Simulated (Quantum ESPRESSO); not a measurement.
# NiS: which magnetic order is lowest, part 3 of 3

Aim: find out which collinear order of NiS costs least.

Quantum ESPRESSO 7.5; LDA with U = 6 eV on Ni d (ortho-atomic projectors); plane waves with GBRV 1.5 LDA potentials, no spin-orbit coupling.

So far, absolute magnetization (μB): step 3 (run 2, typed as antiferro +−) 2.95.

## Step 7: What a mistake does

As a test, an input with a fault in it is run.

pw.in

```
&CONTROL
  calculation = 'scf'
  prefix = 'pwscf'
  outdir = './tmp'
  pseudo_dir = './pseudo'
  disk_io = 'nowf'
/
&SYSTEM
  ibrav = 0
  nat = 4
  ntyp = 2
  ecutwfc = 40
  ecutrho = 280
  nbnd = 35
  occupations = 'smearing'
  smearing = 'fd'
  degauss = 0.00367493
  nspin = 2
  starting_magnetization(1) = 0.1111
  starting_magnetization(2) = 0
/
&ELECTRONS
  conv_thr = 8d-09
  electron_maxstep = 75
  mixing_beta = 0.3
/
ATOMIC_SPECIES
Ni     58.6934 ni_lda_v1.4.uspp.F.UPF
S      32.0600 s_lda_v1.4.uspp.F.UPF
CELL_PARAMETERS angstrom
   3.4456000000    0.0000000000    0.0000000000
  -1.7228000000    2.9839771313    0.0000000000
   0.0000000000    0.0000000000    5.4050000000
ATOMIC_POSITIONS crystal
Ni      0.0000000000    0.0000000000    0.0000000000
Ni      0.0000000000    0.0000000000    0.5000000000
S       0.3333333333    0.6666666667    0.2750000000
S       0.6666666667    0.3333333333    0.7750000000
K_POINTS automatic
1 1 1 0 0 0
HUBBARD {ortho-atomic}
U Ni-3d 6.0000
```

Run with:

```bash
$ OMP_NUM_THREADS=1 mpirun -n 2 pw.x -in pw.in > pw.out
```

Output:

```text
[banner, memory and clock lines left out]
Program PWSCF v.7.5 starts

     Message from routine setup:
     using ibrav=0 with symmetry is DISCOURAGED, use correct ibrav instead

     bravais-lattice index     =            0
     lattice parameter (alat)  =       6.5112  a.u.
     unit-cell volume          =     375.0185 (a.u.)^3
     number of atoms/cell      =            4
     number of atomic types    =            2
     number of electrons       =        48.00
     number of Kohn-Sham states=           35
     kinetic-energy cutoff     =      40.0000  Ry
     charge density cutoff     =     280.0000  Ry
     scf convergence threshold =      8.0E-09
     mixing beta               =       0.3000
     number of iterations used =            8  plain     mixing
     Exchange-correlation=  SLA  PZ   NOGX NOGC
                           (   1   1   0   0   0   0   0)
     Hubbard projectors: ortho-atomic
     Hubbard parameters of DFT+U (Dudarev formulation) in eV:
     U(Ni-3d) =  6.0000

     Internal variables: lda_plus_u =T, lda_plus_u_kind = 0

     Internal variables: orbital_resolved =F, hub_pot_fix =F, apply_U = F

     [... lines left out ...]
     PseudoPot. # 1 for Ni read from file:
     ni_lda_v1.4.uspp.F.UPF
     Pseudo is Ultrasoft + core correction, Zval = 18.0

     PseudoPot. # 2 for S  read from file:
     s_lda_v1.4.uspp.F.UPF
     Pseudo is Ultrasoft + core correction, Zval =  6.0

     atomic species   valence    mass     pseudopotential
     Ni               18.00    58.69340     Ni( 1.00)
     S                 6.00    32.06000     S ( 1.00)

     Starting magnetic structure
     atomic species   magnetization
     Ni              0.111
     S               0.000

     12 Sym. Ops. (no inversion) found ( 6 have fractional translation)

   Cartesian axes

     site n.     atom                  positions (alat units)
         1        Ni     tau(   1) = (   0.0000000   0.0000000   0.0000000  )
         2        Ni     tau(   2) = (   0.0000000   0.0000000   0.7843336  )
         3        S      tau(   3) = (  -0.0000000   0.5773503   0.4313835  )
         4        S      tau(   4) = (   0.5000000   0.2886751   1.2157171  )

     number of k points=     1  Fermi-Dirac smearing, width (Ry)=  0.0037

     Dense  grid:    29677 G-vectors     FFT dimensions: (  36,  36,  60)

     Smooth grid:    12803 G-vectors     FFT dimensions: (  27,  27,  48)

     Check: negative core charge=   -0.000009
     Generating pointlists ...
     new r_m :   0.2791 (alat units)  1.8175 (a.u.) for type    1
     new r_m :   0.2791 (alat units)  1.8175 (a.u.) for type    2

     Initial potential from superposition of free atoms

     starting charge      43.9999, renormalised to      48.0000

     STARTING HUBBARD OCCUPATIONS:

     =================== HUBBARD OCCUPATIONS ===================
     ------------------------ ATOM    1 ------------------------
     Tr[ns(  1)] (up, down, total) =   5.00000  3.00000  8.00000
     Atomic magnetic moment for atom   1 =   2.00000
     [... lines left out ...]
     ------------------------ ATOM    2 ------------------------
     Tr[ns(  2)] (up, down, total) =   5.00000  3.00000  8.00000
     Atomic magnetic moment for atom   2 =   2.00000
     [... lines left out ...]
     Number of occupied Hubbard levels =   16.0000

     Atomic wfc used for Hubbard projectors are orthogonalized

     Starting wfcs are   34 randomized atomic wfcs +    1 random wfcs

     Self-consistent Calculation

     iteration #  1     ecut=    40.00 Ry     beta= 0.30
     Davidson diagonalization with overlap
     ethr =  1.00E-02,  avg # of iterations =  5.0

     =================== HUBBARD OCCUPATIONS ===================
     ------------------------ ATOM    1 ------------------------
     Tr[ns(  1)] (up, down, total) =   1.32290  0.94313  2.26602
     Atomic magnetic moment for atom   1 =   0.37977
     [... lines left out ...]
     ------------------------ ATOM    2 ------------------------
     Tr[ns(  2)] (up, down, total) =   1.32290  0.94313  2.26602
     Atomic magnetic moment for atom   2 =   0.37977
     [... lines left out ...]
     Number of occupied Hubbard levels =    4.5320

     total energy              =    -704.57667436 Ry
     estimated scf accuracy    <      93.50308437 Ry

     total magnetization       =     1.38 Bohr mag/cell
     absolute magnetization    =     1.67 Bohr mag/cell

     [... further iterations left out ...]

     iteration # 16     ecut=    40.00 Ry     beta= 0.30
     Davidson diagonalization with overlap
     ethr =  3.05E-11,  avg # of iterations =  2.0

     Magnetic moment per site  (integrated on atomic sphere of radius R)
     atom   1 (R=0.279)  charge= 16.4305  magn=  0.0000
     atom   2 (R=0.279)  charge= 16.4305  magn=  0.0000
     atom   3 (R=0.279)  charge=  4.0000  magn= -0.0000
     atom   4 (R=0.279)  charge=  4.0000  magn= -0.0000

     End of self-consistent calculation

     =================== HUBBARD OCCUPATIONS ===================
     ------------------------ ATOM    1 ------------------------
     Tr[ns(  1)] (up, down, total) =   4.50691  4.50689  9.01380
     Atomic magnetic moment for atom   1 =   0.00002
     [... lines left out ...]
     ------------------------ ATOM    2 ------------------------
     Tr[ns(  2)] (up, down, total) =   4.50691  4.50689  9.01380
     Atomic magnetic moment for atom   2 =   0.00002
     [... lines left out ...]
     Number of occupied Hubbard levels =   18.0276

     [... lines left out ...]
     the Fermi energy is    12.7119 ev

!    total energy              =    -733.68122052 Ry
     estimated scf accuracy    <          6.3E-09 Ry
     smearing contrib. (-TS)   =      -0.00000003 Ry
     internal energy E=F+TS    =    -733.68122049 Ry

     The total energy is F=E-TS. E is the sum of the following terms:
     one-electron contribution =    -526.95332262 Ry
     hartree contribution      =     289.41160407 Ry
     xc contribution           =     -87.47092259 Ry
     ewald contribution        =    -409.02215425 Ry
     Hubbard energy            =       0.35357491 Ry

     total magnetization       =     0.00 Bohr mag/cell
     absolute magnetization    =     0.00 Bohr mag/cell

     convergence has been achieved in  16 iterations
```

Elapsed: 6.4 s, on 2 MPI ranks of Arm Neoverse V2, shared host; peak memory 0.21 GiB; 13 s of CPU time.

The run converged, but its input is faulty, so its numbers are not to be trusted.

The fault in the input: one k-point for a small cell.

## Step 8: The states side by side

An order is kept where moments of 0.15 μB or more survive with the typed signs; meshes match where a doubled cell samples the same k points as the first cell.

Orders:

| start | final state | typed order kept | energy over the lowest (meV a seeded atom) | largest site moment (μB) | net moment (μB a cell of the first run) | mesh matched | CPU time (s) |
| --- | --- | --- | --- | --- | --- | --- | --- |
| ferro ++ | non-magnetic | no | 553.2 | 0 | 0 | yes | 214.2 |
| antiferro +- | antiferromagnetic | yes | 0 | 1.298 | 0 | yes | 148.8 |
| antiferro q=(0,1/2,0) +--+ | antiferromagnetic | yes | 119.6 | 1.378 | 0 | yes | 768.5 |
| antiferro q=(0,0,1/2) +-+- | antiferromagnetic | yes | 98 | 1.365 | 0 | yes | 453 |
| no spin polarisation | non-magnetic | - | 553.2 | 0 | 0 | yes | 64.04 |

## Step 9: The lowest state again, with its states saved

pw.in

```
&CONTROL
  calculation = 'scf'
  prefix = 'pwscf'
  outdir = './tmp'
  pseudo_dir = './pseudo'
  disk_io = 'low'
/
&SYSTEM
  ibrav = 0
  celldm(1) = 8
  nat = 4
  ntyp = 3
  ecutwfc = 40
  ecutrho = 280
  nbnd = 37
  occupations = 'smearing'
  smearing = 'fd'
  degauss = 0.00367493
  nspin = 2
  starting_magnetization(1) = 0.1111
  starting_magnetization(2) = -0.1111
  starting_magnetization(3) = 0
/
&ELECTRONS
  conv_thr = 8d-09
  electron_maxstep = 150
  mixing_beta = 0.3
/
ATOMIC_SPECIES
Ni1    58.6934 ni_lda_v1.4.uspp.F.UPF
Ni2    58.6934 ni_lda_v1.4.uspp.F.UPF
S      32.0600 s_lda_v1.4.uspp.F.UPF
CELL_PARAMETERS alat
   0.8139050418763    0.0000000000000    0.0000000000000
  -0.4069525209382    0.7048624425379    0.0000000000000
   0.0000000000000    0.0000000000000    1.2767462129503
ATOMIC_POSITIONS crystal
Ni1     0.0000000000    0.0000000000    0.0000000000
Ni2     0.0000000000    0.0000000000    0.5000000000
S       0.3333333333    0.6666666667    0.2750000000
S       0.6666666667    0.3333333333    0.7750000000
K_POINTS automatic
8 8 4 0 0 0
HUBBARD {ortho-atomic}
U Ni1-3d 6.0000
U Ni2-3d 6.0000
```

Run with:

```bash
$ OMP_NUM_THREADS=1 mpirun -n 2 pw.x -nk 2 -in pw.in > pw.out
```

Output:

```text
     [... lines left out ...]
Program PWSCF v.7.5 starts
     [... lines left out ...]
     number of atoms/cell      =            4
     [... lines left out ...]
     number of electrons       =        48.00
     number of Kohn-Sham states=           37
     kinetic-energy cutoff     =      40.0000  Ry
     charge density cutoff     =     280.0000  Ry
     scf convergence threshold =      8.0E-09
     [... lines left out ...]
      6 Sym. Ops. (no inversion) found
     [... lines left out ...]
     number of k points=    35  Fermi-Dirac smearing, width (Ry)=  0.0037
     [... lines left out ...]
     iteration # 20     ecut=    40.00 Ry     beta= 0.30
     [... lines left out ...]
     Magnetic moment per site  (integrated on atomic sphere of radius R)
     atom   1 (R=0.227)  charge= 16.2684  magn=  1.2983
     atom   2 (R=0.227)  charge= 16.2684  magn= -1.2982
     atom   3 (R=0.227)  charge=  3.9265  magn= -0.0219
     atom   4 (R=0.227)  charge=  3.9265  magn=  0.0219
     [... lines left out ...]
     Tr[ns(  1)] (up, down, total) =   4.90869  3.60646  8.51515
     [... lines left out ...]
     Tr[ns(  2)] (up, down, total) =   3.60647  4.90869  8.51516
     [... lines left out ...]
     the Fermi energy is    12.1821 ev
!    total energy              =    -734.30518616 Ry
     estimated scf accuracy    <          5.0E-09 Ry
     smearing contrib. (-TS)   =      -0.00000132 Ry
     [... lines left out ...]
     total magnetization       =     0.00 Bohr mag/cell
     absolute magnetization    =     2.95 Bohr mag/cell
     convergence has been achieved in  20 iterations
```

Wall time 76 s (2 MPI ranks); peak memory 0.31 GiB; 2.5 min of CPU time.

Numbers from this step:

```yaml
smearing_term_ts: 1.79e-5 eV
magnetization: 0 μB
absolute_magnetization: 2.948 μB
final_state: antiferromagnetic
largest_moment: 1.298 μB
```

## Step 10: Projections on atomic orbitals

projwfc.x projects the saved states on orthogonalised atomic orbitals of the pseudopotential files.

Output:

```text
[banner, memory and clock lines left out]
Program PROJWFC v.7.5 starts

     [... lines left out ...]
     IMPORTANT: XC functional enforced from input :
     Exchange-correlation= PZ
                           (   1   1   0   0   0   0   0)
     Any further DFT definition will be discarded
     Please, verify this is what you really want

     G-vector sticks info

     Check: negative core charge=   -0.000009

     Gaussian broadening (read from input): ngauss,degauss=   0    0.010000

     Calling projwave ....

  Problem Sizes
  natomwfc =           34
  nbnd     =           37
  nkstot   =           70
  npwx     =         1640
  nkb      =           72

     Atomic states used for projection
     (read from pseudopotential files):

     state #   1: atom   1 (Ni1), wfc  1 (l=0 m= 1)
     state #   2: atom   1 (Ni1), wfc  2 (l=1 m= 1)
     state #   3: atom   1 (Ni1), wfc  2 (l=1 m= 2)
     state #   4: atom   1 (Ni1), wfc  2 (l=1 m= 3)
     state #   5: atom   1 (Ni1), wfc  3 (l=2 m= 1)
     state #   6: atom   1 (Ni1), wfc  3 (l=2 m= 2)
     state #   7: atom   1 (Ni1), wfc  3 (l=2 m= 3)
     state #   8: atom   1 (Ni1), wfc  3 (l=2 m= 4)
     state #   9: atom   1 (Ni1), wfc  3 (l=2 m= 5)
     state #  10: atom   1 (Ni1), wfc  4 (l=0 m= 1)
     state #  11: atom   1 (Ni1), wfc  5 (l=1 m= 1)
     state #  12: atom   1 (Ni1), wfc  5 (l=1 m= 2)
     state #  13: atom   1 (Ni1), wfc  5 (l=1 m= 3)
     state #  14: atom   2 (Ni2), wfc  1 (l=0 m= 1)
     state #  15: atom   2 (Ni2), wfc  2 (l=1 m= 1)
     state #  16: atom   2 (Ni2), wfc  2 (l=1 m= 2)
     state #  17: atom   2 (Ni2), wfc  2 (l=1 m= 3)
     state #  18: atom   2 (Ni2), wfc  3 (l=2 m= 1)
     state #  19: atom   2 (Ni2), wfc  3 (l=2 m= 2)
     state #  20: atom   2 (Ni2), wfc  3 (l=2 m= 3)
     state #  21: atom   2 (Ni2), wfc  3 (l=2 m= 4)
     state #  22: atom   2 (Ni2), wfc  3 (l=2 m= 5)
     state #  23: atom   2 (Ni2), wfc  4 (l=0 m= 1)
     state #  24: atom   2 (Ni2), wfc  5 (l=1 m= 1)
     state #  25: atom   2 (Ni2), wfc  5 (l=1 m= 2)
     state #  26: atom   2 (Ni2), wfc  5 (l=1 m= 3)
     state #  27: atom   3 (S  ), wfc  1 (l=0 m= 1)
     state #  28: atom   3 (S  ), wfc  2 (l=1 m= 1)
     state #  29: atom   3 (S  ), wfc  2 (l=1 m= 2)
     state #  30: atom   3 (S  ), wfc  2 (l=1 m= 3)
     state #  31: atom   4 (S  ), wfc  1 (l=0 m= 1)
     state #  32: atom   4 (S  ), wfc  2 (l=1 m= 1)
     state #  33: atom   4 (S  ), wfc  2 (l=1 m= 2)
     state #  34: atom   4 (S  ), wfc  2 (l=1 m= 3)

 [... projections of the bands left out ...]

Lowdin Charges:

     Atom #   1: total charge =  18.2009, s =  2.4784, p =  7.2074, d =  8.5151,
                 spin up      =   9.7374, s =  1.2362,
                 spin up      =   9.7374, p =  3.5925, pz=  1.1964, px=  1.1980, py=  1.1980,
                 spin up      =   9.7374, d =  4.9087, dz2=  0.9797, dxz=  0.9814, dyz=  0.9814, dx2-y2=  0.9831, dxy=  0.9831,
                 spin down    =   8.4635, s =  1.2421,
                 spin down    =   8.4635, p =  3.6149, pz=  1.1989, px=  1.2080, py=  1.2080,
                 spin down    =   8.4635, d =  3.6065, dz2=  0.9693, dxz=  0.5549, dyz=  0.5549, dx2-y2=  0.7637, dxy=  0.7637,
                 polarization =   1.2739, s = -0.0059, p = -0.0224, d =  1.3022,
     Atom #   2: total charge =  18.2009, s =  2.4784, p =  7.2074, d =  8.5152,
                 spin up      =   8.4635, s =  1.2421,
                 spin up      =   8.4635, p =  3.6149, pz=  1.1989, px=  1.2080, py=  1.2080,
                 spin up      =   8.4635, d =  3.6065, dz2=  0.9693, dxz=  0.5549, dyz=  0.5549, dx2-y2=  0.7637, dxy=  0.7637,
                 spin down    =   9.7374, s =  1.2362,
                 spin down    =   9.7374, p =  3.5925, pz=  1.1964, px=  1.1980, py=  1.1980,
                 spin down    =   9.7374, d =  4.9087, dz2=  0.9797, dxz=  0.9814, dyz=  0.9814, dx2-y2=  0.9831, dxy=  0.9831,
                 polarization =  -1.2739, s =  0.0059, p =  0.0224, d = -1.3022,
     Atom #   3: total charge =   5.6999, s =  1.5690, p =  4.1309, d =  0.0000,
                 spin up      =   2.8272, s =  0.7840,
                 spin up      =   2.8272, p =  2.0431, pz=  0.7172, px=  0.6630, py=  0.6630,
                 spin up      =   2.8272, d =  0.0000, dz2=  0.0000, dxz=  0.0000, dyz=  0.0000, dx2-y2=  0.0000, dxy=  0.0000,
                 spin down    =   2.8727, s =  0.7850,
                 spin down    =   2.8727, p =  2.0877, pz=  0.7008, px=  0.6934, py=  0.6934,
                 spin down    =   2.8727, d =  0.0000, dz2=  0.0000, dxz=  0.0000, dyz=  0.0000, dx2-y2=  0.0000, dxy=  0.0000,
                 polarization =  -0.0455, s = -0.0010, p = -0.0446, d =  0.0000,
     Atom #   4: total charge =   5.6999, s =  1.5690, p =  4.1309, d =  0.0000,
                 spin up      =   2.8727, s =  0.7850,
                 spin up      =   2.8727, p =  2.0877, pz=  0.7008, px=  0.6934, py=  0.6934,
                 spin up      =   2.8727, d =  0.0000, dz2=  0.0000, dxz=  0.0000, dyz=  0.0000, dx2-y2=  0.0000, dxy=  0.0000,
                 spin down    =   2.8272, s =  0.7840,
                 spin down    =   2.8272, p =  2.0431, pz=  0.7172, px=  0.6630, py=  0.6630,
                 spin down    =   2.8272, d =  0.0000, dz2=  0.0000, dxz=  0.0000, dyz=  0.0000, dx2-y2=  0.0000, dxy=  0.0000,
                 polarization =   0.0455, s =  0.0010, p =  0.0446, d =  0.0000,
     Spilling Parameter:   0.0041
```

It took 1.8 s on 2 MPI ranks; peak memory 0.09 GiB; 3.7 s of CPU time.

| atom | moment in the sphere (μB) | Löwdin moment (μB) | Löwdin charge (e) |
| --- | --- | --- | --- |
| Ni1 | 1.298 | 1.274 | 18.201 |
| Ni2 | -1.298 | -1.274 | 18.201 |
| S3 | -0.022 | -0.045 | 5.700 |
| S4 | 0.022 | 0.045 | 5.700 |

## Step 11: Occupations of the corrected shells in the lowest state

Occupations of the Hubbard shells:

| block | type | shell | spin | electrons | occupation numbers |
| --- | --- | --- | --- | --- | --- |
| 1 | Ni1 | 3d | up | 4.909 | 0.980 0.980 0.980 0.985 0.985 |
| 1 | Ni1 | 3d | down | 3.607 | 0.340 0.340 0.969 0.979 0.979 |
| 2 | Ni2 | 3d | up | 3.607 | 0.340 0.340 0.969 0.979 0.979 |
| 2 | Ni2 | 3d | down | 4.909 | 0.980 0.980 0.980 0.985 0.985 |

## Step 12: Results

```
lowest state found                       : antiferromagnetic (from antiferro +-)
largest site moment                      : 1.30 μB
next state with moments                  : antiferromagnetic, 98.0 meV a seeded atom higher
state without moments (under the same U) : 553 meV a seeded atom higher
```

**Reading.** Under a U the spinless run pays the Hubbard penalty of a partly filled shell, so its energy overstates what forming the moments gains. 1 start lost its moments. The largest moment reads 1.30 μB in the sphere and 1.27 μB by Löwdin projection; a site moment hangs on how space is shared out. This is the lowest of 5 collinear or spinless starts, no proof of the ground state. In another run degenerate orbitals of a corrected shell are partly filled, so under the U its energy may be too high.

[Logs and program files are shortened in this print: banners, set-up blocks, solver, clock and traceback lines can be left out without a mark of their own.]

[Logs are printed without paths, hosts, clocks, repeated set-up lines and the standing remarks that a program may print on its own settings, such as how far it seeks lower states.]

[Hosts, paths, dates, database ids (printed as entryN), source tags and the programs' standing remarks are cut or masked in the printed files.]

[Where a cell is said to come from a database of computed structures, the database is the Materials Project.]
